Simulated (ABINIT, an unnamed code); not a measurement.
# Cd (Cadmium): electron-phonon coupling

Aim: phonons of metallic Cd (Cadmium) and how strongly they couple to the electrons.

Main program and level: ABINIT 10.8.3; DFT PBE, scalar-relativistic, plane waves, PseudoDojo norm-conserving pseudopotentials.

In doubt: a PseudoDojo file used here is known to give poor structures and forces, so the values of those runs are not to be relied on.

**1. The structure**

Symmetry: P6_3/mmc, No. 194, hexagonal system. Conventional cell: a = 2.979 Å, b = 2.979 Å, c = 5.618 Å, α = 90.00°, β = 90.00°, γ = 120.00°. Nearest to Cd lie 12 Cd at 2.98 to 3.29 Å.

**2. A probe with smearing**

A first run with smearing and empty bands tells whether the crystal has a gap, which decides between fixed occupations and smearing later on.

Contents of probe.abi:

```
# ground state
tolvrs 1.0d-08
prtden 1
prtwf 1

# basis, mesh and filling
ecut 47.0
ngkpt 9 9 4
nshiftk 1
shiftk 0.0 0.0 0.0
istwfk *1
occopt 7
tsmear 0.005
nband 29
nstep 100
diemac 9.0
prtebands 0
prtgsr 0

# cell and atoms
acell 5.629248461 5.629248461 10.61581996
rprim 
    1.0 0.0 0.0
    -0.5 0.8660254038 0.0
    0.0 0.0 1.0
ntypat 1
znucl 48
natom 2
typat 1 1
xred 
    1/3 2/3 0.25
    2/3 1/3 0.75
pp_dirpath "./pseudo"
pseudos "Cd.upf"
```

Run with:

```bash
> OMP_NUM_THREADS=1 mpirun -n 16 abinit probe.abi > probe.log
```

Numbers of over 12 decimals in the logs are rounded to 6 here.

probe.abo, the main output file:

```text
[banners, grids, parts of the stress and lines that vanish by symmetry left out]
- input  file    -> probe.abi
- output file    -> probe.abo
- root for input  files -> probei
[...]
Symmetries : space group P6_3/m m c (#194); Bravais hP (primitive hexag.)
[...]
mpw =        4519          nfft =       93312          nkpt =          36
[...]
== DATASET  1 ==================================================================
[...]
-    --> not optimal distribution: autoparal keyword recommended in input file <--
[...]
cutoff_energies: {ecut:  47.0, pawecutdg:  -1.0, }
[...]
ETOT  1  -349.77922632582    -3.498E+02 2.998E+00 2.090E+02
 ETOT  2  -350.57066525829    -7.914E-01 2.189E-01 4.424E+02
 ETOT  3  -350.65980150052    -8.914E-02 2.844E-02 2.455E+01
 ETOT  4  -350.66474101884    -4.940E-03 2.086E-03 7.323E-01
 ETOT  5  -350.66489699078    -1.560E-04 1.672E-03 2.008E-03
 ETOT  6  -350.66489744081    -4.500E-07 9.492E-04 1.021E-06
 ETOT  7  -350.66489744102    -2.104E-10 1.145E-03 1.872E-08
 ETOT  8  -350.66489744102    -1.705E-13 6.404E-04 1.167E-08
 ETOT  9  -350.66489744102     6.196E-12 1.275E-03 1.620E-10
 At SCF step    9       vres2   =  1.62E-10 < tolvrs=  1.00E-08 =>converged.
[...]
sigma(1 1)= -8.56793310E-05  sigma(3 2)=  0.00000000E+00
  sigma(2 2)= -8.56793318E-05  sigma(3 1)=  0.00000000E+00
  sigma(3 3)= -1.02317234E-04  sigma(2 1)=  0.00000000E+00
[...]
convergence: {deltae:  6.196E-12, res2:  1.620E-10, residm:  1.275E-03, diffor: null, }
etotal    :  -3.50664897E+02
[...]
sigma(1 1)= -8.56793310E-05  sigma(3 2)=  0.00000000E+00
  sigma(2 2)= -8.56793318E-05  sigma(3 1)=  0.00000000E+00
  sigma(3 3)= -1.02317234E-04  sigma(2 1)=  0.00000000E+00
[...]
- sigma(1 1)= -2.52077295E+00  sigma(3 2)=  0.00000000E+00
- sigma(2 2)= -2.52077297E+00  sigma(3 1)=  0.00000000E+00
- sigma(3 3)= -3.01027696E+00  sigma(2 1)=  0.00000000E+00
[...]
fcart     -5.9791401148E-29  1.8641114036E-28  4.9539957547E-32
           strten     -8.5679331009E-05 -8.5679331791E-05 -1.0231723421E-04
================================================================================

[key lines of the parts left out:]
pressure_GPa:   2.6839E+00
```

Wall time 28 s (16 MPI ranks of Arm Neoverse N1, shared host).

Read from the output:

```yaml
volume_per_atom: 21.59 Å³
pressure: 2.684 GPa
gap_on_the_k_mesh: 0 eV
```

No gap opens on this mesh, so smearing is kept; the printed pressure holds the stress of the finite basis too.

**3. Relaxation**

The harmonic expansion needs vanishing forces, and a free crystal bears no stress, so cell and atoms are brought to rest. Stress is more sensitive to the basis than forces are: the last 3 Ha under the cutoff are smoothed with ecutsm, and the cutoff is raised above that of the later runs.

Contents of relax.abi:

```
# relaxation
ionmov 2
optcell 2
dilatmx 1.08
ntime 40
tolmxf 1.0d-05
tolvrs 1.0d-14
prtwf 0
prtden 0
chksymtnons 0

# basis, mesh and filling
ecut 57.0
ecutsm 3.0
ngkpt 12 12 6
nshiftk 1
shiftk 0.0 0.0 0.0
istwfk *1
occopt 7
tsmear 0.01
nband 29
nstep 100
diemac 1000000.0
prtebands 0
prtgsr 0

# cell and atoms
acell 5.629248461 5.629248461 10.61581996
rprim 
    1.0 0.0 0.0
    -0.5 0.8660254038 0.0
    0.0 0.0 1.0
ntypat 1
znucl 48
natom 2
typat 1 1
xred 
    1/3 2/3 0.25
    2/3 1/3 0.75
pp_dirpath "./pseudo"
pseudos "Cd.upf"
```

Run with:

```bash
> OMP_NUM_THREADS=1 mpirun -n 16 abinit relax.abi > relax.log
```

relax.abo, the main output file:

```text
[banners, grids, parts of the stress and lines that vanish by symmetry left out]
- input  file    -> relax.abi
- output file    -> relax.abo
- root for input  files -> relaxi
[...]
Symmetries : space group P6_3/m m c (#194); Bravais hP (primitive hexag.)
[...]
mpw =        7566          nfft =      162000          nkpt =          76
[...]
== DATASET  1 ==================================================================
[...]
cutoff_energies: {ecut:  57.0, pawecutdg:  -1.0, }
[...]
ETOT  1  -349.69479896923    -3.497E+02 3.057E+00 4.379E+02
 ETOT  2  -350.55950793712    -8.647E-01 9.614E-02 8.710E+02
 ETOT  3  -350.66018609574    -1.007E-01 1.287E-01 5.602E+01
 ETOT  4  -350.66646631382    -6.280E-03 2.029E-03 2.789E+00
 ETOT  5  -350.66679862030    -3.323E-04 2.657E-03 5.541E-03
[...]
At SCF step   11       vres2   =  4.67E-15 < tolvrs=  1.00E-14 =>converged.
[...]
sigma(1 1)= -9.42012594E-05  sigma(3 2)=  0.00000000E+00
  sigma(2 2)= -9.42012602E-05  sigma(3 1)=  0.00000000E+00
  sigma(3 3)= -1.35798145E-04  sigma(2 1)=  0.00000000E+00
[...]
convergence: {deltae: -1.279E-11, res2:  4.674E-15, residm:  2.566E-04, diffor: null, }
etotal    :  -3.50666799E+02
[...]
ETOT  1  -350.65629544240    -3.507E+02 1.177E-04 1.178E+02
[...]
At SCF step   11       vres2   =  8.89E-17 < tolvrs=  1.00E-14 =>converged.
[...]
sigma(1 1)= -7.40131589E-05  sigma(3 2)=  0.00000000E+00
  sigma(2 2)= -7.40131597E-05  sigma(3 1)=  0.00000000E+00
  sigma(3 3)= -1.18417842E-04  sigma(2 1)=  0.00000000E+00
[...]
convergence: {deltae:  1.836E-11, res2:  8.892E-17, residm:  5.189E-06, diffor: null, }
etotal    :  -3.50667089E+02
[...]
ETOT  1  -350.27564436994    -3.503E+02 7.842E-04 3.858E+03
[...]
At SCF step   12       vres2   =  4.59E-17 < tolvrs=  1.00E-14 =>converged.
[...]
sigma(1 1)=  1.19152934E-05  sigma(3 2)=  0.00000000E+00
  sigma(2 2)=  1.19152927E-05  sigma(3 1)=  0.00000000E+00
  sigma(3 3)= -3.99650994E-05  sigma(2 1)=  0.00000000E+00
[...]
convergence: {deltae:  3.922E-12, res2:  4.587E-17, residm:  1.153E-05, diffor: null, }
etotal    :  -3.50667843E+02
[...]
ETOT  1  -350.66179324275    -3.507E+02 1.089E-04 6.424E+01
[...]
At SCF step   11       vres2   =  1.69E-16 < tolvrs=  1.00E-14 =>converged.
[...]
sigma(1 1)=  2.12643087E-05  sigma(3 2)=  0.00000000E+00
  sigma(2 2)=  2.12643080E-05  sigma(3 1)=  0.00000000E+00
  sigma(3 3)= -2.93109316E-05  sigma(2 1)=  0.00000000E+00
[...]
convergence: {deltae:  8.924E-12, res2:  1.686E-16, residm:  1.810E-04, diffor: null, }
etotal    :  -3.50667874E+02
[...]
ETOT  1  -350.66293504913    -3.507E+02 1.918E-04 5.181E+01
[...]
sigma(1 1)=  2.76915143E-05  sigma(3 2)=  0.00000000E+00
  sigma(2 2)=  2.76915136E-05  sigma(3 1)=  0.00000000E+00
[...]
convergence: {deltae:  1.995E-11, res2:  2.916E-16, residm:  5.006E-06, diffor: null, }
etotal    :  -3.50667912E+02
[...]
ETOT  1  -350.66199843276    -3.507E+02 6.041E-04 6.158E+01
[...]
convergence: {deltae: -8.356E-12, res2:  7.584E-16, residm:  3.391E-07, diffor: null, }
etotal    :  -3.50667976E+02
[...]
ETOT  1  -350.66648208207    -3.507E+02 2.347E+05 2.019E+01
[...]
convergence: {deltae: -4.206E-12, res2:  9.520E-16, residm:  9.686E-01, diffor: null, }
etotal    :  -3.50668036E+02
[...]
ETOT  1  -350.66459387474    -3.507E+02 2.555E-01 4.067E+01
[...]
convergence: {deltae:  1.683E-11, res2:  1.856E-16, residm:  1.695E-07, diffor: null, }
etotal    :  -3.50668059E+02
[...]
ETOT  1  -350.66551900682    -3.507E+02 4.477E-02 2.783E+01
[...]
At SCF step   11       vres2   =  1.32E-16 < tolvrs=  1.00E-14 =>converged.
[...]
sigma(2 2)=  2.63786161E-08  sigma(3 1)=  0.00000000E+00
  sigma(3 3)=  6.55770765E-07  sigma(2 1)=  0.00000000E+00
[...]
convergence: {deltae:  1.637E-11, res2:  1.316E-16, residm:  7.673E-08, diffor: null, }
etotal    :  -3.50668064E+02
[...]
ETOT  1  -350.66805542000    -3.507E+02 3.075E-04 9.264E-02
[...]
ETOT  8  -350.66806429477     1.199E-11 1.176E-08 1.913E-13
 ETOT  9  -350.66806429478    -6.025E-12 6.136E-09 2.246E-15
 At SCF step    9       vres2   =  2.25E-15 < tolvrs=  1.00E-14 =>converged.
[...]
sigma(1 1)=  3.62450246E-09  sigma(3 2)=  0.00000000E+00
  sigma(2 2)=  3.62382126E-09  sigma(3 1)=  0.00000000E+00
  sigma(3 3)= -2.45230850E-09  sigma(2 1)=  0.00000000E+00
[...]
convergence: {deltae: -6.025E-12, res2:  2.246E-15, residm:  6.136E-09, diffor: null, }
etotal    :  -3.50668064E+02
[...]
At Broyd/MD step  10, gradients are converged :
[...]
sigma(1 1)=  3.62450246E-09  sigma(3 2)=  0.00000000E+00
  sigma(2 2)=  3.62382126E-09  sigma(3 1)=  0.00000000E+00
  sigma(3 3)= -2.45230850E-09  sigma(2 1)=  0.00000000E+00
[...]
- sigma(1 1)=  1.06636544E-04  sigma(3 2)=  0.00000000E+00
- sigma(2 2)=  1.06616503E-04  sigma(3 1)=  0.00000000E+00
- sigma(3 3)= -7.21494070E-05  sigma(2 1)=  0.00000000E+00
[...]
fcart     -0.0000000000E+00 -2.7385112896E-29 -8.4493681544E-31
           strten      3.6245024586E-09  3.6238212639E-09 -2.4523084986E-09
================================================================================

[key lines of the parts left out:]
pressure_GPa:  -4.7035E-05
Total energy (etotal) [Ha]= -3.50668064294776E+02
```

It took 15 min on 16 MPI ranks.

Step by step:

```csv
step,energy less that of the first step (eV),largest force (eV/Å),volume (Å³)
1,0.0000,0.0000,43.17
2,-0.0079,0.0000,43.59
3,-0.0284,0.0000,45.82
4,-0.0293,0.0000,46.15
5,-0.0303,0.0000,46.45
6,-0.0320,0.0000,46.76
7,-0.0337,0.0000,46.82
8,-0.0343,0.0000,46.57
9,-0.0344,0.0000,46.35
10,-0.0344,0.0000,46.33
```

```csv
"conventional cell, symmetrised",before,after,change
a (Å),2.979,3.004,+0.8 %
b (Å),2.979,3.004,+0.8 %
c (Å),5.618,5.929,+5.5 %
volume (Å³/atom),21.59,23.17,+7.3 %
```

Final coordinates:

```cif
data_structure
_symmetry_space_group_name_H-M 'P 1'
_symmetry_Int_Tables_number 1
_cell_length_a 3.0040
_cell_length_b 3.0040
_cell_length_c 5.9287
_cell_angle_alpha 90.000
_cell_angle_beta 90.000
_cell_angle_gamma 120.000
_cell_volume 46.33
loop_
_atom_site_label
_atom_site_type_symbol
_atom_site_fract_x
_atom_site_fract_y
_atom_site_fract_z
_atom_site_occupancy
Cd1 Cd 0.33333 0.66667 0.25000 1
Cd2 Cd 0.66667 0.33333 0.75000 1
```

This step gave:

```
volume per atom : 23.17 Å³
pressure        : -4.70e-5 GPa
```

The volume changes by +7.3 % in this run and stands +7.3 % from the first cell.

**4. Ground state**

The response is built on these wavefunctions, so the potential is converged far more tightly than an energy would need. Smearing stays on, as the first look found no gap above 0.3 eV.

Contents of gs.abi:

```
# ground state
tolvrs 1.0d-16
prtden 1
prtwf 1

# basis, mesh and filling
ecut 47.0
ngkpt 12 12 6
nshiftk 1
shiftk 0.0 0.0 0.0
istwfk *1
occopt 7
tsmear 0.01
nband 29
nstep 100
diemac 1000000.0
prtebands 0
prtgsr 0

# cell and atoms
acell 5.67680495 5.67680495 11.20359616
rprim 
    1.0 0.0 0.0
    -0.5 0.8660254038 0.0
    0.0 0.0 1.0
ntypat 1
znucl 48
natom 2
typat 1 1
xred 
    1/3 2/3 0.25
    2/3 1/3 0.75
pp_dirpath "./pseudo"
pseudos "Cd.upf"
```

Run with:

```bash
> OMP_NUM_THREADS=1 mpirun -n 16 abinit gs.abi > gs.log
```

gs.abo, the main output file:

```text
[banners, grids, parts of the stress and lines that vanish by symmetry left out]
- input  file    -> gs.abi
- output file    -> gs.abo
- root for input  files -> gsi
[...]
Symmetries : space group P6_3/m m c (#194); Bravais hP (primitive hexag.)
[...]
mpw =        4837          nfft =       93312          nkpt =          76
[...]
== DATASET  1 ==================================================================
[...]
cutoff_energies: {ecut:  47.0, pawecutdg:  -1.0, }
[...]
ETOT  1  -349.67811810546    -3.497E+02 3.153E+00 2.441E+02
 ETOT  2  -350.55755017138    -8.794E-01 7.672E-02 4.912E+02
 ETOT  3  -350.66051481811    -1.030E-01 6.160E-02 3.335E+01
 ETOT  4  -350.66721074191    -6.696E-03 3.340E-03 1.834E+00
 ETOT  5  -350.66760369115    -3.929E-04 2.611E-03 3.461E-03
[...]
ETOT 12  -350.66760458619     4.832E-12 2.421E-04 8.406E-16
 ETOT 13  -350.66760458619    -2.331E-12 1.137E-04 2.696E-18
 At SCF step   13       vres2   =  2.70E-18 < tolvrs=  1.00E-16 =>converged.
[...]
sigma(1 1)=  2.54572838E-05  sigma(3 2)=  0.00000000E+00
  sigma(2 2)=  2.54572831E-05  sigma(3 1)=  0.00000000E+00
  sigma(3 3)=  2.51806446E-05  sigma(2 1)=  0.00000000E+00
[...]
convergence: {deltae: -2.331E-12, res2:  2.696E-18, residm:  1.137E-04, diffor: null, }
etotal    :  -3.50667605E+02
[...]
sigma(1 1)=  2.54572838E-05  sigma(3 2)=  0.00000000E+00
  sigma(2 2)=  2.54572831E-05  sigma(3 1)=  0.00000000E+00
  sigma(3 3)=  2.51806446E-05  sigma(2 1)=  0.00000000E+00
[...]
- sigma(1 1)=  7.48979148E-01  sigma(3 2)=  0.00000000E+00
- sigma(2 2)=  7.48979128E-01  sigma(3 1)=  0.00000000E+00
- sigma(3 3)=  7.40840141E-01  sigma(2 1)=  0.00000000E+00
[...]
fcart      2.3716203453E-29  4.1077669343E-29 -4.6940934200E-32
           strten      2.5457283818E-05  2.5457283136E-05  2.5180644586E-05
================================================================================

[key lines of the parts left out:]
pressure_GPa:  -7.4627E-01
```

The job ended after 59 s (16 MPI ranks).

Read from the output:

```
pressure : -0.7463 GPa
```

The cell stands at -0.75 GPa: the relaxation ran with a smoothed and higher cutoff, and the difference is a stress of the finite basis.

(Continued in part 2 of 6.)

[Host names and launcher messages were left out of these logs when they were recorded.]

[Logs are printed without paths, hosts, clocks, repeated set-up lines and the standing remarks that a program may print on its own settings, such as how far it seeks lower states.]

[Hosts, paths, dates, database ids (printed as entryN), source tags and the programs' standing remarks are cut or masked in the printed files.]
